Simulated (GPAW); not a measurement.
## Energy-loss spectra of BeSe at finite momentum

What would EELS show for BeSe at finite q? The cell comes from an older database entry, whose edges can differ from later determinations, mostly by under a per cent.

Program: GPAW 26.7.0. Level of theory: DFT, LDA, plane-wave PAW (GPAW data sets), scalar-relativistic, linear-response TDDFT with the ALDA kernel, finite momentum transfer. Results are calculated unless marked as measured.

The database entry behind the starting cell differs from later determinations by our own check (about 1.3 % short), so it need not match the best structure at ambient conditions.

**1. Starting point**

It takes space group F-43m (No. 216, cubic). Conventional cell: a = 5.070 Å, b = 5.070 Å, c = 5.070 Å, α = 90.00°, β = 90.00°, γ = 90.00°. Nearest to Se lie 4 Be at 2.20 Å. Nearest to Be lie 4 Se at 2.20 Å. Farther neighbours and most contacts between anions are not listed.

Coordinates:

```cif
data_structure
_symmetry_space_group_name_H-M 'F-43m'
_symmetry_Int_Tables_number 216
_cell_length_a 5.0700
_cell_length_b 5.0700
_cell_length_c 5.0700
_cell_angle_alpha 90.000
_cell_angle_beta 90.000
_cell_angle_gamma 90.000
_cell_volume 130.32
loop_
_atom_site_label
_atom_site_type_symbol
_atom_site_symmetry_multiplicity
_atom_site_Wyckoff_symbol
_atom_site_fract_x
_atom_site_fract_y
_atom_site_fract_z
_atom_site_occupancy
Se1 Se 4 c 0.25000 0.25000 0.25000 1
Be1 Be 4 a 0.00000 0.00000 0.00000 1
```

**2. Ground state**

The self-consistent density comes first; it also tells whether there is a gap, which decides the occupations and the need for a Drude term.

This step: DFT, LDA, plane-wave PAW (GPAW data sets), scalar-relativistic, ground state (GPAW 26.7.0).

File gs.py:

```python
from ase import Atoms
from ase.dft.bandgap import bandgap
from gpaw import GPAW, PW, FermiDirac

atoms = Atoms(['Se', 'Be'],
              cell=[[0.000000000000, 2.535000000000, 2.535000000000],
                    [2.535000000000, 0.000000000000, 2.535000000000],
                    [2.535000000000, 2.535000000000, 0.000000000000]],
              scaled_positions=[[0.750000000000, 0.750000000000, 0.750000000000],
                                [0.000000000000, 0.000000000000, 0.000000000000]],
              pbc=[True, True, True])
atoms.calc = GPAW(mode=PW(400), xc='LDA', kpts={'size': (8, 8, 8), 'gamma': True},
                  occupations=FermiDirac(0.05), maxiter=150, txt='gs.txt')
print('energy (eV)', atoms.get_potential_energy())
print('Fermi level (eV)', atoms.calc.get_fermi_level())
print('valence electrons', atoms.calc.get_number_of_electrons())
print('gap (eV)', bandgap(atoms.calc, output=None)[0])
print('direct gap (eV)', bandgap(atoms.calc, direct=True, output=None)[0])
atoms.calc.write('gs.gpw')
```

The run is started by

```console
OMP_NUM_THREADS=1 python gs.py
```

Numbers of over 12 decimals in the logs are rounded to 6 here.

What it wrote:

```text
__  _  _
 | _ |_)|_||  |
 |__||  | ||/\| - 26.7.0

Versions:
  Python: 3.12.14
  ASE:    3.29.0
  Numpy:  2.5.5
  Scipy:  1.18.1
  Libxc:  7.0.0

Input parameters:
  mode=PW(ecut=400.0),
  kpts=MonkhorstPack(size=(8, 8, 8), gamma=True),
  maxiter=150,
  occupations=Occupations(name='fermi-dirac', width=0.05, fixmagmom=False),
  xc=XC(name='LDA')

Diagonalizing LCAO Hamiltonian
Converting LCAO to pw mode

[...]
|          6 |        10.099 |     0.000 |
|          7 |        10.099 |     0.000 |

Gap: 2.384 eV
Transition (v -> c):
  (s=0, k=0, n=3, [0.00, 0.00, 0.00]) -> (s=0, k=24, n=4, [0.50, 0.50, 0.00])
Direct/indirect transitions are different
Direct gap: 4.496 eV
Transition at: (s=0, k=0, n=3, [0.00, 0.00, 0.00])

--- standard output ---
energy (eV) -9.980749
Fermi level (eV) 6.466074
valence electrons 8.0
gap (eV) 2.384261
direct gap (eV) 4.496197
[key lines of the parts left out:]
Converged in 9 steps
Free energy:      -9.980749
dipole moment: (-1.251572, -1.251572, -1.251572)  # |e|*Ang
```

It took 5.1 s on 1 thread of Arm Neoverse V1, shared host; peak memory 0.12 GiB.

Read-outs, printed or worked out from the files:

- energy: -9.981 eV
- Fermi energy: 6.466 eV
- gap on the k-mesh: 2.384 eV
- direct gap on the mesh: 4.496 eV
- electrons: 8

There is a gap, 2.38 eV on this mesh (points off the mesh can give less).

**3. Bands for the response**

At the fixed density, many empty bands are solved on the mesh of the response, since the spectrum sums over them.

This step: DFT, LDA, plane-wave PAW (GPAW data sets), scalar-relativistic, bands at fixed density (GPAW 26.7.0).

File nscf.py:

```python
from ase.dft.bandgap import bandgap
from gpaw import GPAW, FermiDirac

calc = GPAW('gs.gpw').fixed_density(kpts={'size': (16, 16, 16), 'gamma': True}, nbands=28, convergence={'bands': 22},
                                    occupations=FermiDirac(0.001), txt='nscf.txt')
print('gap (eV)', bandgap(calc, output=None)[0])
print('direct gap (eV)', bandgap(calc, direct=True, output=None)[0])
print('top band over the Fermi level (eV)', min(calc.get_eigenvalues(kpt=k)[21] for k in range(len(calc.get_ibz_k_points()))) - calc.get_fermi_level())
calc.write('full.gpw', mode='all')
```

The run is started by

```console
OMP_NUM_THREADS=1 python nscf.py
```

What it wrote:

```text
Diagonalizing LCAO Hamiltonian
Converting LCAO to pw mode
convergence criteria:
- Maximum integral of absolute [eigenst]ate change: 4e-08 eV^2 / valence electron
maximum number of iterations: 150

SCF iterations
|iter     |      energy | eigst |  dens |
|iter:   1||             | +3.22 |       |
|iter:   2||             | +1.55 |       |
|iter:   3||             | -0.70 |       |
|iter:   4||             | -2.23 |       |
|iter:   5||             | -3.93 |       |
|iter:   6||             | -5.23 |       |
|iter:   7||             | -6.67 |       |
|iter:   8||             | -7.48c|       |
SCF steps: 8
  __  _  _
 | _ |_)|_||  |
 |__||  | ||/\| - 26.7.0

Versions:
  Python: 3.12.14
  ASE:    3.29.0
  Numpy:  2.5.5
  Scipy:  1.18.1
  Libxc:  7.0.0

Input parameters:
  mode=PW(ecut=400.0),
  convergence={'bands': 22},
  gpts=array([18, 18, 18]),
  kpts=MonkhorstPack(size=(16, 16, 16), gamma=True),
  maxiter=150,
  nbands=28,
  occupations=Occupations(name='fermi-dirac', width=0.001, fixmagmom=False),
  parallel={},
  xc=XC(name='LDA')

--- standard output ---
gap (eV) 2.384261
direct gap (eV) 4.496197
top band over the Fermi level (eV) 27.167416
```

The job ended after 48 s (1 thread; peak memory 0.18 GiB).

**4. Loss with ALDA**

ALDA on top of RPA lets exchange and correlation respond too.

This step: DFT, LDA, plane-wave PAW (GPAW data sets), scalar-relativistic, linear-response TDDFT with the ALDA kernel, finite momentum transfer (GPAW 26.7.0).

File eels.py:

```python
import numpy as np
from gpaw.response.df import DielectricFunction

df = DielectricFunction('full.gpw', frequencies={'type': 'nonlinear', 'domega0': 0.03, 'omega2': 8},
                        ecut=50,
                        eta=0.1,
                        nbands=22,
                        txt='df.txt')
for i, q_c in enumerate([[0.0000000000, 0.2500000000, 0.0000000000], [0.0000000000, 0.5000000000, 0.0000000000]]):
    df.get_eels_spectrum(xc='ALDA', q_c=np.array(q_c), filename=f'eels_{i}.csv')
```

The run is started by

```console
OMP_NUM_THREADS=1 python eels.py
```

What it wrote:

```text
Using integrator: PointIntegrator
NonLinearFrequencyDescriptor(from 0.000 to 49.084 eV, 463 points)
Nonperiodic BCs:  [False False False]
Using integrator: PointIntegrator
NonLinearFrequencyDescriptor(from 0.000 to 49.084 eV, 463 points)
Nonperiodic BCs:  [False False False]

Calculating chi0 body with:
    Ground state adapter containing:
    Number of spins: 1
    Number of kpoints: 4096
    Number of irreducible kpoints: 145
    Number of completely occupied states: 4
    Number of partially occupied states: 4

    Linear response parametrization:
    q_c: [0.0, 0.25, 0.0]
    Number of frequency points: 463
    Planewave cutoff: 50.0
    Number of bands: 22
    Number of planewaves: 24
    Broadening (eta): 0.1

Integrating chi0 body.

Symmetries of q_c:
    Direct symmetries (Uq -> q): 6
    Indirect symmetries (TUq -> q): 0
In total 6 allowed symmetries.

816 groups of equivalent kpoints. 80.078125% reduction.

Integral kind: spectral function
```

Run time: 22 s. Hardware: 1 thread; peak memory 0.31 GiB.

Numbers from this step:

```
centre of weight of the strongest loss peak in the window : 20.90 eV
```

The momentum lies along (0.58, -0.58, 0.58); shown as far as the bands summed reach, 27 eV. Loss function −Im 1/ε(q,E) against energy loss; read off at these points:

```csv
energy loss (eV),q = 0.54 Å⁻¹,q = 1.07 Å⁻¹
0.0,0,0
1.0,5.4e-4,4.0e-4
2.0,0.00113,8.4e-4
3.0,0.00188,0.00141
4.0,0.00476,0.00424
5.0,0.0152,0.0100
6.0,0.0333,0.0175
7.0,0.0496,0.0396
8.0,0.0766,0.0529
9.0,0.120,0.106
10.0,0.165,0.169
11.0,0.228,0.194
12.0,0.355,0.272
13.0,0.457,0.410
14.0,0.548,0.432
15.0,0.700,0.449
16.0,0.883,0.486
17.0,1.18,0.545
18.0,1.54,0.720
19.0,1.93,1.12
20.0,2.30,1.32
21.0,2.71,1.61
21.5,2.97,1.80
22.0,2.45,1.62
23.0,1.74,1.38
24.0,1.37,1.38
25.0,1.01,1.26
26.0,0.809,1.25
27.0,0.633,1.17
```

The loss function −Im 1/ε(q,E) (q = 0.54 Å⁻¹) has its highest peak at 21.5 eV.

**5. Loss at finite momentum**

At finite momentum transfer the loss function −Im 1/ε shows plasmons and single-particle transitions.

This step: DFT, LDA, plane-wave PAW (GPAW data sets), scalar-relativistic, RPA, finite momentum transfer (GPAW 26.7.0).

File eels.py:

```python
import numpy as np
from gpaw.response.df import DielectricFunction

df = DielectricFunction('full.gpw', frequencies={'type': 'nonlinear', 'domega0': 0.03, 'omega2': 8},
                        ecut=50,
                        eta=0.1,
                        nbands=22,
                        txt='df.txt')
for i, q_c in enumerate([[0.0625000000, 0.0625000000, 0.0000000000], [0.1875000000, 0.1875000000, 0.0000000000], [0.3125000000, 0.3125000000, 0.0000000000], [0.5000000000, 0.5000000000, 0.0000000000], [0.7500000000, 0.7500000000, 0.0000000000], [1.0000000000, 1.0000000000, 0.0000000000]]):
    df.get_eels_spectrum(xc='RPA', q_c=np.array(q_c), filename=f'eels_{i}.csv')
```

The run is started by

```console
OMP_NUM_THREADS=1 python eels.py
```

What it wrote:

```text
Using integrator: PointIntegrator
NonLinearFrequencyDescriptor(from 0.000 to 49.084 eV, 463 points)
Nonperiodic BCs:  [False False False]
Using integrator: PointIntegrator
NonLinearFrequencyDescriptor(from 0.000 to 49.084 eV, 463 points)
Nonperiodic BCs:  [False False False]

Calculating chi0 body with:
    Ground state adapter containing:
    Number of spins: 1
    Number of kpoints: 4096
    Number of irreducible kpoints: 145
    Number of completely occupied states: 4
    Number of partially occupied states: 4

    Linear response parametrization:
    q_c: [0.0625, 0.0625, 0.0]
    Number of frequency points: 463
    Planewave cutoff: 50.0
    Number of bands: 22
    Number of planewaves: 27
    Broadening (eta): 0.1

Integrating chi0 body.

Symmetries of q_c:
    Direct symmetries (Uq -> q): 4
    Indirect symmetries (TUq -> q): 4
In total 8 allowed symmetries.

648 groups of equivalent kpoints. 84.1796875% reduction.

Integral kind: spectral function
```

Run time: 50 s. Hardware: 1 thread; peak memory 0.19 GiB.

The loss function −Im 1/ε(q,E) has structure finer than the step of the table below, so its rows give means over 1 eV, whole bins alone (the curve runs from 0 to 27.1 eV). Peaks (eV: height): q = 0.15 Å⁻¹ 21.8: 3.06; q = 0.46 Å⁻¹ 21.6: 2.51; q = 0.77 Å⁻¹ 22.3: 2.11; q = 1.24 Å⁻¹ 25.3: 1.40; q = 1.86 Å⁻¹ 26.3: 0.706.

The momentum lies along (0.00, 0.00, 1.00); shown as far as the bands summed reach, 27 eV. Table of loss function −Im 1/ε(q,E) by energy loss; means over each step:

```
energy loss (eV)  q = 0.15 Å⁻¹  q = 0.46 Å⁻¹  q = 0.77 Å⁻¹  q = 1.24 Å⁻¹  q = 1.86 Å⁻¹
               1        6.2e-4        5.8e-4        5.1e-4        4.2e-4        3.1e-4
               2       0.00131       0.00121       0.00109        9.9e-4        6.6e-4
               3       0.00219       0.00200       0.00233       0.00322       0.00125
               4       0.00386       0.00366       0.00534       0.00662       0.00360
               5        0.0187        0.0120        0.0122        0.0106       0.00952
               6        0.0495        0.0415        0.0353        0.0307        0.0458
               7        0.0859        0.0816        0.0655        0.0688        0.0858
               8         0.117         0.104         0.106         0.117         0.103
               9         0.150         0.137         0.131         0.134         0.145
              10         0.224         0.194         0.163         0.150         0.179
              11         0.279         0.272         0.223         0.187         0.180
              12         0.394         0.370         0.308         0.245         0.183
              13         0.488         0.523         0.486         0.329         0.169
              14         0.615         0.664         0.625         0.411         0.183
              15         0.848         0.892         0.857         0.473         0.216
              16          1.19          1.16         0.964         0.520         0.257
              17          1.60          1.23          1.01         0.567         0.277
              18          1.97          1.38         0.987         0.663         0.291
              19          2.14          1.81          1.11         0.795         0.326
              20          2.52          2.21          1.47         0.846         0.383
              21          2.55          2.36          1.72          1.06         0.444
              22          2.50          2.35          2.05          1.07         0.488
              23          1.41          1.72          1.87          1.06         0.525
              24          1.04          1.29          1.53          1.08         0.507
              25         0.756         0.934          1.34          1.32         0.538
              26         0.602         0.788          1.13          1.23         0.656
```

**6. Results**

| Quantity | Value |
| --- | --- |
| centre of weight of the strongest loss peak in the window (loss with ALDA, q = 0.54 per Å) | 20.9 eV |

At q = 0.54 Å⁻¹ the loss function has distinct maxima near 19.2 eV and 21.5 eV. Heights and fine structure depend on the k-mesh and the broadening typed. The window ends at 27 eV, and stronger loss can lie above it. Excitons are missing, and the LDA gap sets the onset of loss too low as a rule.

[Machine, clock and banner lines and Python warnings are left out of the logs.]

[Logs are printed without paths, hosts, clocks, repeated set-up lines and the standing remarks that a program may print on its own settings, such as how far it seeks lower states.]

[Hosts, paths, dates, database ids (printed as entryN), source tags and the programs' standing remarks are cut or masked in the printed files.]
